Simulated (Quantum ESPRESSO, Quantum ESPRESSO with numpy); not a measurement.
**What limits the mobility in MgTe**

Estimate the carrier mobilities of MgTe from masses, dielectric constants, phonons and deformation potentials.

Main program and level: Quantum ESPRESSO 7.5; DFT PBEsol, scalar-relativistic, plane waves, PseudoDojo norm-conserving pseudopotentials.

Report form: the programs' logs are mostly left out.

## Step 1: Starting point

The structure is hexagonal, space group P6_3mc (No. 186). Conventional cell: a = 4.520 Å, b = 4.520 Å, c = 7.330 Å, α = 90.00°, β = 90.00°, γ = 120.00°. Nearest to Mg lie 4 Te at 2.74 to 2.82 Å. Nearest to Te lie 4 Mg at 2.74 to 2.82 Å. Farther neighbours and most contacts between anions are not listed.

## Step 2: Ground state

The self-consistent density of the unstrained cell, on which its band runs build.

scf.in reads:

```
&CONTROL
  calculation = 'scf'
  prefix      = 'x'
  outdir      = './tmp'
  pseudo_dir  = './pseudo'
  tprnfor     = .true.
  tstress     = .true.
/
&SYSTEM
  ibrav       = 0
  nat         = 4
  ntyp        = 2
  ecutwfc     = 84.0
  occupations = 'fixed'
  nbnd        = 28
/
&ELECTRONS
  conv_thr         = 1.0d-12
  mixing_beta      = 0.7
  electron_maxstep = 100
/
ATOMIC_SPECIES
 Mg     24.3050  Mg.upf
 Te    127.6000  Te.upf
CELL_PARAMETERS angstrom
     4.520000000    0.000000000    0.000000000
    -2.260000000    3.914435000    0.000000000
     0.000000000    0.000000000    7.330000000
ATOMIC_POSITIONS crystal
 Mg     0.333333000   0.666667000   0.000000000
 Mg     0.666667000   0.333333000   0.500000000
 Te     0.333333000   0.666667000   0.385000000
 Te     0.666667000   0.333333000   0.885000000
K_POINTS automatic
 9 9 4 0 0 0
```

The run is started by

```sh
$ OMP_NUM_THREADS=1 mpirun -n 4 pw.x -nk 4 -in scf.in > scf.out
```

Run time: 60 s. Hardware: 4 MPI ranks of Arm Neoverse V2, shared host; peak memory 0.18 GiB; 4 min of CPU time.

This step gave:

```
free energy                  : -8927.8005 eV
energy per atom              : -2231.9501 eV
volume per atom              : 32.42 Å³
pressure                     : 1.150 GPa
gap on the ground-state mesh : 2.423 eV
```

At this level the gap is 2.42 eV on the k-mesh of the self-consistent run, which can miss the band edges.

## Step 3: Effective masses

The curvature is taken from levels at small steps around each extremum, in 13 directions and at two step lengths.

bands.in reads:

```
&CONTROL
  verbosity = 'high'
  calculation = 'bands'
  prefix      = 'x'
  outdir      = './tmp'
  pseudo_dir  = './pseudo'
/
&SYSTEM
  nbnd = 36
  ibrav       = 0
  nat         = 4
  ntyp        = 2
  ecutwfc     = 84.0
  occupations = 'fixed'
/
&ELECTRONS
  diago_full_acc = .true.
  diago_thr_init = 1.0d-9
  conv_thr         = 1.0d-12
  mixing_beta      = 0.7
  electron_maxstep = 100
/
ATOMIC_SPECIES
 Mg     24.3050  Mg.upf
 Te    127.6000  Te.upf
CELL_PARAMETERS angstrom
     4.520000000    0.000000000    0.000000000
    -2.260000000    3.914435000    0.000000000
     0.000000000    0.000000000    7.330000000
ATOMIC_POSITIONS crystal
 Mg     0.333333000   0.666667000   0.000000000
 Mg     0.666667000   0.333333000   0.500000000
 Te     0.333333000   0.666667000   0.385000000
 Te     0.666667000   0.333333000   0.885000000
K_POINTS crystal
 212
   0.000000000  0.000000000  0.000000000 1
   0.005755043 -0.002877521  0.000000000 1
   0.000000000  0.004984013  0.000000000 1
   0.000000000  0.000000000  0.009332846 1
   0.004069430  0.001489515  0.000000000 1
   0.004069430 -0.005558945  0.000000000 1
   0.004069430 -0.002034715  0.006599319 1
   0.004069430 -0.002034715 -0.006599319 1
      [... 204 more points cut here ...]
```

The run is started by

```sh
$ OMP_NUM_THREADS=1 mpirun -n 4 pw.x -nk 4 -in bands.in > bands.out
```

Wall time 3 min (4 MPI ranks); peak memory 0.11 GiB; 12 min of CPU time.

Numbers from this step:

| Quantity | Value |
| --- | --- |
| gap | 2.424 eV |
| least direct gap at the extrema | 2.424 eV |

Principal masses from central differences at 0.008 and 0.03 1/Å; none where several bands meet, where no mass tensor could be fitted or where the gap at the point is too small for a parabola; 0.04 and 0.08 1/Å away from Γ, extrapolated to zero step, since the plane-wave count jumps with k. Band extrema:

```csv
band,point,k1,k2,k3,valleys in the zone,degeneracy,E - E_VBM (eV),direct gap there (eV),m1 (m_e),m2 (m_e),m3 (m_e),DOS mass of one valley (m_e),conductivity mass (m_e),non-parabolicity (1/eV)
conduction,Γ,0,0,0,1,1,2.424,2.424,0.153,0.175,0.175,0.168,0.167,-
conduction,"(0,-0.5,0.35)",0,-0.5,0.3524,6,1,2.892,3.692,0.258,0.288,1.2,0.447,0.367,-
conduction,M,0,-0.5,0,3,1,2.949,3.561,0.165,0.986,0.992,0.544,0.371,-
valence,Γ,0,0,0,1,1,0,2.424,0.146,2.14,2.14,0.875,0.385,-
```

The refined gap is 2.424 eV, within a few meV of the value on the ground-state mesh. Spin–orbit coupling is left out, and with these heavy atoms it can move the edges and change the masses.

## Step 4: Deformation potentials

Levels of different cells share no zero. Differences between bands need none; single edges are taken against the potential at the nuclei and a deep semicore band.

This step: DFT PBEsol, scalar-relativistic, plane waves, PseudoDojo norm-conserving pseudopotentials (Quantum ESPRESSO with numpy post-processing).

Numbers from this step:

```yaml
modulus_for_uniform_scaling_voigt: 40.9 GPa
conduction_volume_potential: -2.746 eV, from the deepest semicore band
valence_volume_potential: 1.746 eV, from the deepest semicore band
longitudinal_constants: 56, 56, 59 GPa, along x, y and z of the run's Cartesian frame, ions relaxed
effective_acoustic_potentials: 3, 2.24 eV, electrons and holes, as the scattering model takes them: the volume part, with a shear part where a uniaxial potential or b and d were obtained; below cubic symmetry the r.m.s. over the strain directions that were run, each counted once
bulk_modulus: 40.9 GPa
volume_deformation_potential_of_the_gap: -4.491 eV, dE_gap/dlnV
pressure_coefficient_of_the_gap: 109.2 meV/GPa
```

Central differences at +-0.01; hydro per unit volume strain; mean over a degenerate set; potential at the nuclei: smooth potential under a Gaussian of 0.2 Å, mean over atoms; neither reference gives absolute potentials. Deformation, by row:

```csv
strain,band,point,kx (Å⁻¹),ky (Å⁻¹),kz (Å⁻¹),"dE/d(strain), from the electrostatic potential at the nuclei (eV)",the same from the deepest semicore band (eV),lowest branch less the mean (eV),highest branch less the mean (eV)
hydro,conduction,Γ,0,0,0,-3.917,-2.746,-,-
hydro,conduction,"(0,-0.5,0.35)",-0.695,0.401,-0.302,0.404,1.576,-,-
hydro,conduction,M,-0.695,0.401,0,1.034,2.206,-,-
hydro,valence,Γ,0,0,0,0.574,1.746,-,-
xx,conduction,Γ,0,0,0,-3.565,-2.344,-,-
xx,conduction,"(0,-0.5,0.35)",-0.695,0.401,-0.302,2.063,3.284,-,-
xx,conduction,"(0,-0.5,0.35)",0,-0.803,-0.302,-0.054,1.167,-,-
xx,conduction,M,-0.695,0.401,0,1.938,3.159,-,-
xx,conduction,M,0,-0.803,0,-5.725,-4.504,-,-
xx,conduction,M,-0.695,-0.401,0,1.939,3.16,-,-
xx,valence,Γ,0,0,0,1.649,2.87,-,-
zz,conduction,Γ,0,0,0,-4.609,-3.534,-,-
zz,conduction,"(0,-0.5,0.35)",-0.695,0.401,-0.302,-1.491,-0.416,-,-
zz,conduction,M,-0.695,0.401,0,4.327,5.401,-,-
zz,valence,Γ,0,0,0,-2.422,-1.347,-,-
```

One per cent more volume, by uniform scaling, moves the gap of 2.42 eV by -45 meV.

## Step 5: Linear response at Γ

The response to fields and displacements at Γ gives ε∞, the Born charges and the optical modes.

This step: DFT PBEsol, scalar-relativistic, plane waves, PseudoDojo norm-conserving pseudopotentials (Quantum ESPRESSO 7.5).

ph.in reads:

```
phonons
&INPUTPH
  prefix = 'x'
  outdir = './tmp'
  fildyn = 'g.dyn'
  tr2_ph = 1.0d-16
  epsil  = .true.
/
0.000000000 0.000000000 0.000000000
```

scf.in is that of step 2.

The run is started by

```sh
$ OMP_NUM_THREADS=1 mpirun -n 4 ph.x -nk 4 -in ph.in > ph.out
```

It took 38 min on 4 MPI ranks; peak memory 0.24 GiB; 2.6 h of CPU time.

ε∞:

```
5.57 0.00 0.00
0.00 5.57 0.00
0.00 0.00 5.76
```

Born charge (rows field, columns displacement), before the sum rule (e), principal values of the symmetric part by kind of site:

```csv
atom,atoms with these values,low,middle,high,mean
Mg1,2,1.87,1.87,1.95,1.90
Te3,2,-1.96,-1.88,-1.88,-1.90
```

In full for Te3:

```
-1.88  0.00  0.00
 0.00 -1.88  0.00
 0.00  0.00 -1.96
```

Normalised displacements of the dynamical-matrix file; no sum rule. The modes at Γ (shares of kinetic energy by element, %) (negative means imaginary):

```csv
mode,frequency (cm⁻¹),symmetry,Mg %,Te %
1,-19.4,E_1 I+R,17,83
2,-19.4,E_1 I+R,17,83
3,18.6,A_1 I+R,15,85
4,33.6,E_2 R,17,83
5,33.6,E_2 R,17,83
6,111.2,B_1,2,98
7,222.2,A_1 I+R,85,15
8,250.9,B_1,98,2
9,253.6,E_2 R,83,17
10,253.6,E_2 R,83,17
11,257.6,E_1 I+R,83,17
12,257.6,E_1 I+R,83,17
```

Displacements in mode 2 (-19.4 cm⁻¹), the largest set to 1:
```
Mg1  0.00 -1.00  0.00
Mg2  0.00 -1.00  0.00
Te3  0.00 -0.97  0.00
Te4  0.00 -0.97  0.00
```

Displacements in mode 6 (111.2 cm⁻¹), the largest set to 1:
```
Mg1  0.00  0.00 -0.33
Mg2  0.00  0.00  0.33
Te3  0.00  0.00 -1.00
Te4  0.00  0.00  1.00
```

The three lowest modes stand at up to 19 cm⁻¹ in size, where pure translations would give zero.

## Step 6: dynmat.x

The dynamical matrix is diagonalised with the sum rule, and the modes' dipoles give the ionic part of the static constant.

dynmat.in reads:

```
&INPUT
  fildyn = 'g.dyn'
  asr    = 'simple'
  fileig = 'dynmat.eig'
  lperm  = .true.
/
```

The run is started by

```sh
$ dynmat.x -in dynmat.in > dynmat.out
```

Elapsed: 0.47 s, on 1 thread; peak memory 0.18 GiB.

Unit eigenvectors of the mass-weighted matrix after the sum rule; no LO-TO term. Modes at Γ, with each element's share of the kinetic energy:

```csv
mode,frequency (cm⁻¹),symmetry,Mg %,Te %
1,0.0,E_1 I+R,16,84
2,0.0,E_1 I+R,16,84
3,0.0,A_1 I+R,16,84
4,38.7,E_2 R,16,84
5,38.7,E_2 R,16,84
6,111.0,B_1,2,98
7,217.7,A_1 I+R,84,16
8,246.4,B_1,98,2
9,257.4,E_2 R,84,16
10,257.4,E_2 R,84,16
11,261.3,E_1 I+R,84,16
12,261.3,E_1 I+R,84,16
```

Displacements in mode 4 (38.7 cm⁻¹), the largest set to 1:
```
Mg1  0.00 -0.98  0.00
Mg2  0.00  0.98  0.00
Te3  0.00  1.00  0.00
Te4  0.00 -1.00  0.00
```

Displacements in mode 11 (261.3 cm⁻¹), the largest set to 1:
```
Mg1  0.00  1.00  0.00
Mg2  0.00  1.00  0.00
Te3  0.00 -0.19  0.00
Te4  0.00 -0.19  0.00
```

Each mode apart, no LO-TO term. Infrared lines, with heights relative to the strongest:

```csv
position (cm⁻¹),lines merged,label,"IR intensity, relative"
39,2,E_2 R,0.0
111,1,B_1,0.0
218,1,A_1 I+R,54
246,1,B_1,0.0
257,2,E_2 R,0.0
261,2,E_1 I+R,100
```

ε₀ (ions relaxed, fixed cell):

```
7.48 0.00 0.00
0.00 7.48 0.00
0.00 0.00 8.75
```

The highest mode in this list at Γ, 261.3 cm⁻¹, is mostly motion of Mg (84 % of the kinetic energy). The infrared spectrum is led by the line at 261 cm⁻¹ (E_1 I+R), followed by 218 (A_1 I+R).

## Step 7: Zone-centre modes with the field of longitudinal waves

dynmat.in reads:

```
&INPUT
  fildyn = 'g.dyn'
  asr    = 'simple'
  fileig = 'dynmat.eig'
  q(1)   = 1.0
  q(2)   = 0.0
  q(3)   = 0.0
/
```

The run is started by

```sh
$ dynmat.x -in dynmat.in > dynmat.out
```

Elapsed: 0.47 s, on 1 thread; peak memory 0.18 GiB.

## Step 8: Zone-centre modes with the field of longitudinal waves

dynmat.in reads:

```
&INPUT
  fildyn = 'g.dyn'
  asr    = 'simple'
  fileig = 'dynmat.eig'
  q(1)   = 0.0
  q(2)   = 0.0
  q(3)   = 1.0
/
```

The run is started by

```sh
$ dynmat.x -in dynmat.in > dynmat.out
```

It took 0.47 s on 1 thread; peak memory 0.18 GiB.

## Step 9: Models fed with these numbers

The masses and dielectric data now enter closed formulas: Feynman's polaron for polar coupling, and, with the potentials and the stiffness, relaxation times for acoustic, polar and impurity scattering.

This step: DFT PBEsol, scalar-relativistic, plane waves, PseudoDojo norm-conserving pseudopotentials (Quantum ESPRESSO with numpy post-processing).

Numbers from this step:

| Property | Result |
| --- | --- |
| electron hydrogenic level | 36.4 meV, effective-mass donor or acceptor, conductivity mass and static constant |
| electron bohr radius | 25 Å |
| hole hydrogenic level | 83.9 meV, effective-mass donor or acceptor, conductivity mass and static constant |
| hole bohr radius | 10.9 Å |
| Fröhlich estimate of the gap shift | -47.6 meV, zero-point, weak-coupling estimate |
| Wannier exciton binding | 50, 25.4 meV, with eps_inf and with eps_static |

Parabolic valleys; elastic rates added, polar scattering with in-scattering (Rode's ladder). Electrons at 300 K, model:

```csv
n = N_ionised (cm^-3),mobility (cm²/Vs),|S| (uV/K),conductivity (S/cm),power factor (uW/cm K²)
1.00e15,650,824,0.104,0.0707
1.00e16,614,630,0.983,0.39
1.00e17,498,447,7.97,1.6
1.00e18,355,275,56.8,4.31
1.00e19,284,119,455,6.4
1.00e20,231,33,3700,4.02
```

Parabolic valleys; elastic rates added, polar scattering with in-scattering (Rode's ladder). Holes at 300 K, model:

```csv
n = N_ionised (cm^-3),mobility (cm²/Vs),|S| (uV/K),conductivity (S/cm),power factor (uW/cm K²)
1.00e15,120,1037,0.0192,0.0206
1.00e16,118,839,0.189,0.133
1.00e17,108,648,1.73,0.727
1.00e18,83.6,468,13.4,2.93
1.00e19,60.4,290,96.7,8.11
1.00e20,48.3,124,774,11.8
```

Isotropic Froehlich model, one effective LO mode; binding, v, w, mass and radius near 0 K, while the mobility takes v and w at 300 K. Polarons, by row:

```csv
carrier,Froehlich alpha,alpha hw (meV),Feynman binding energy (meV),v,w,model mass v²/w² (band masses),radius (Å),Hellwarth mobility at 300 K (cm²/Vs)
electron,0.409,14.5,14.6,2.99,2.89,1.07,102,502
hole,0.936,33.1,33.7,3.05,2.82,1.17,29.1,86
```

300 K, model. Mobility against carriers; values in cm²/Vs:

```csv
carriers (cm^-3),"electron, mobility","hole, mobility"
1.0e15,650,120
1.0e16,614,118
1.0e17,498,108
1.0e18,355,83.6
1.0e19,284,60.4
1.0e20,231,48.3
```

Models at n = N_ionised = 1e16 cm^-3; no intervalley or optical deformation scattering. Table of electron mobility by temperature; values in cm²/Vs:

```csv
temperature (K),Hellwarth polaron,acoustic,polar optical,impurity,total
100,4140,1.8e5,16100,11900,4840
150,1410,95400,3490,18300,2240
200,843,62000,1540,25300,1230
300,502,33800,671,40500,614
400,382,22000,454,57200,430
500,320,15700,363,75200,348
700,254,9490,283,1.1e5,270
```

Models at n = N_ionised = 1e16 cm^-3; no intervalley or optical deformation scattering. The hole mobility by temperature; values in cm²/Vs:

```csv
temperature (K),Hellwarth polaron,acoustic,polar optical,impurity,total
100,703,11400,3070,8450,1490
150,240,6220,665,13600,515
200,143,4040,293,19300,254
300,86,2200,128,31900,118
400,66,1430,86.1,45900,80.1
500,55.7,1020,68.9,61000,63.7
700,44.7,617,53.7,94100,48.3
```

Formulas: α = (e²/4πε₀ħ)(1/ε∞ − 1/ε₀)√(m/2ħω) with the density-of-states mass of one valley; Feynman's variational v and w at temperature (Ōsaka), with Hellwarth's mobility on the conductivity mass; acoustic rate ∝ D² kT g(E)/C; Brooks–Herring impurities; elastic rates added at each energy, and the polar term solved with its in-scattering on Rode's ladder of energies E ± ħω; hydrogenic level 13.6 eV · m/ε₀² on the conductivity mass.

The models took:

| Quantity | Value |
| --- | --- |
| masses from | DFT PBEsol, scalar-relativistic, plane waves, PseudoDojo norm-conserving pseudopotentials  |
| coupling from | DFT PBEsol, scalar-relativistic, plane waves, PseudoDojo norm-conserving pseudopotentials  |
| ε∞ | 5.631  |
| ε static | 7.902  |
| LO energy | 35.41 meV, effective (Hellwarth-Biaggio B) |
| longitudinal modulus | 57.1 GPa |
| potential reference | deepest semicore band  |
| electron DOS mass | 0.168 m_e, one valley and band |
| electron conductivity mass | 0.167 m_e |
| electron valleys or bands | 1  |
| electron deformation potential | 3 eV (0.5 at least) |
| hole DOS mass | 0.875 m_e, one valley and band |
| hole conductivity mass | 0.385 m_e |
| hole valleys or bands | 1  |
| hole deformation potential | 2.24 eV (0.5 at least) |

## Step 10: Outcome

```yaml
electron_polaron: α = 0.409, binding 14.6 meV, Hellwarth mobility (polar modes) 502 cm²/Vs at 300 K
hole_polaron: α = 0.936, binding 33.7 meV, Hellwarth mobility (polar modes) 86 cm²/Vs at 300 K
electron_mobility_model_300_k_1e17_cm_minus3: 498 cm²/Vs
hole_mobility_model_300_k_1e17_cm_minus3: 108 cm²/Vs
electron_hydrogenic_level: 36.4 meV, effective-mass donor or acceptor, conductivity mass and static constant
electron_bohr_radius: 25 Å
hole_hydrogenic_level: 83.9 meV, effective-mass donor or acceptor, conductivity mass and static constant
hole_bohr_radius: 10.9 Å
froehlich_estimate_of_the_gap_shift: -47.6 meV, zero-point, weak-coupling estimate
wannier_exciton_binding: 50, 25.4 meV, with eps_inf and with eps_static
```

What this shows: Both carriers couple weakly to the polar modes (α under 1), and a band picture holds. The continuum model cannot tell whether a carrier traps itself on a few atoms, as holes do in many halides and oxides. Two models stand side by side: the polaron model dresses the carrier and counts polar modes alone, while the relaxation-time model keeps the bare mass and adds acoustic and impurity scattering, so their mobilities need not agree. Hellwarth's formula also reads low where kT is well under the phonon energy, by about 3kT/2ħω. For electrons at 300 K and 1e16 cm⁻³ the polar optical scattering limits the model's mobility. For holes at 300 K and 1e16 cm⁻³ the polar optical scattering limits the model's mobility. The masses differ strongly by direction, which one averaged mobility hides. These are closed-form models on parabolic, isotropic bands, good for trends. They leave out intervalley, optical deformation and piezoelectric scattering, so where polar coupling is weak the mobilities can be several times too high, for holes up to ten times. Semilocal functionals usually give gaps that are too small, and light masses that are too light along with them. Spin–orbit coupling is left out, which can shift and split bands of the heavier elements.

[Launcher and loader lines and one remark on files are left out of these logs.]

[Logs are printed without paths, hosts, clocks, repeated set-up lines and the standing remarks that a program may print on its own settings, such as how far it seeks lower states.]

[Hosts, paths, dates, database ids (printed as entryN), source tags and the programs' standing remarks are cut or masked in the printed files.]
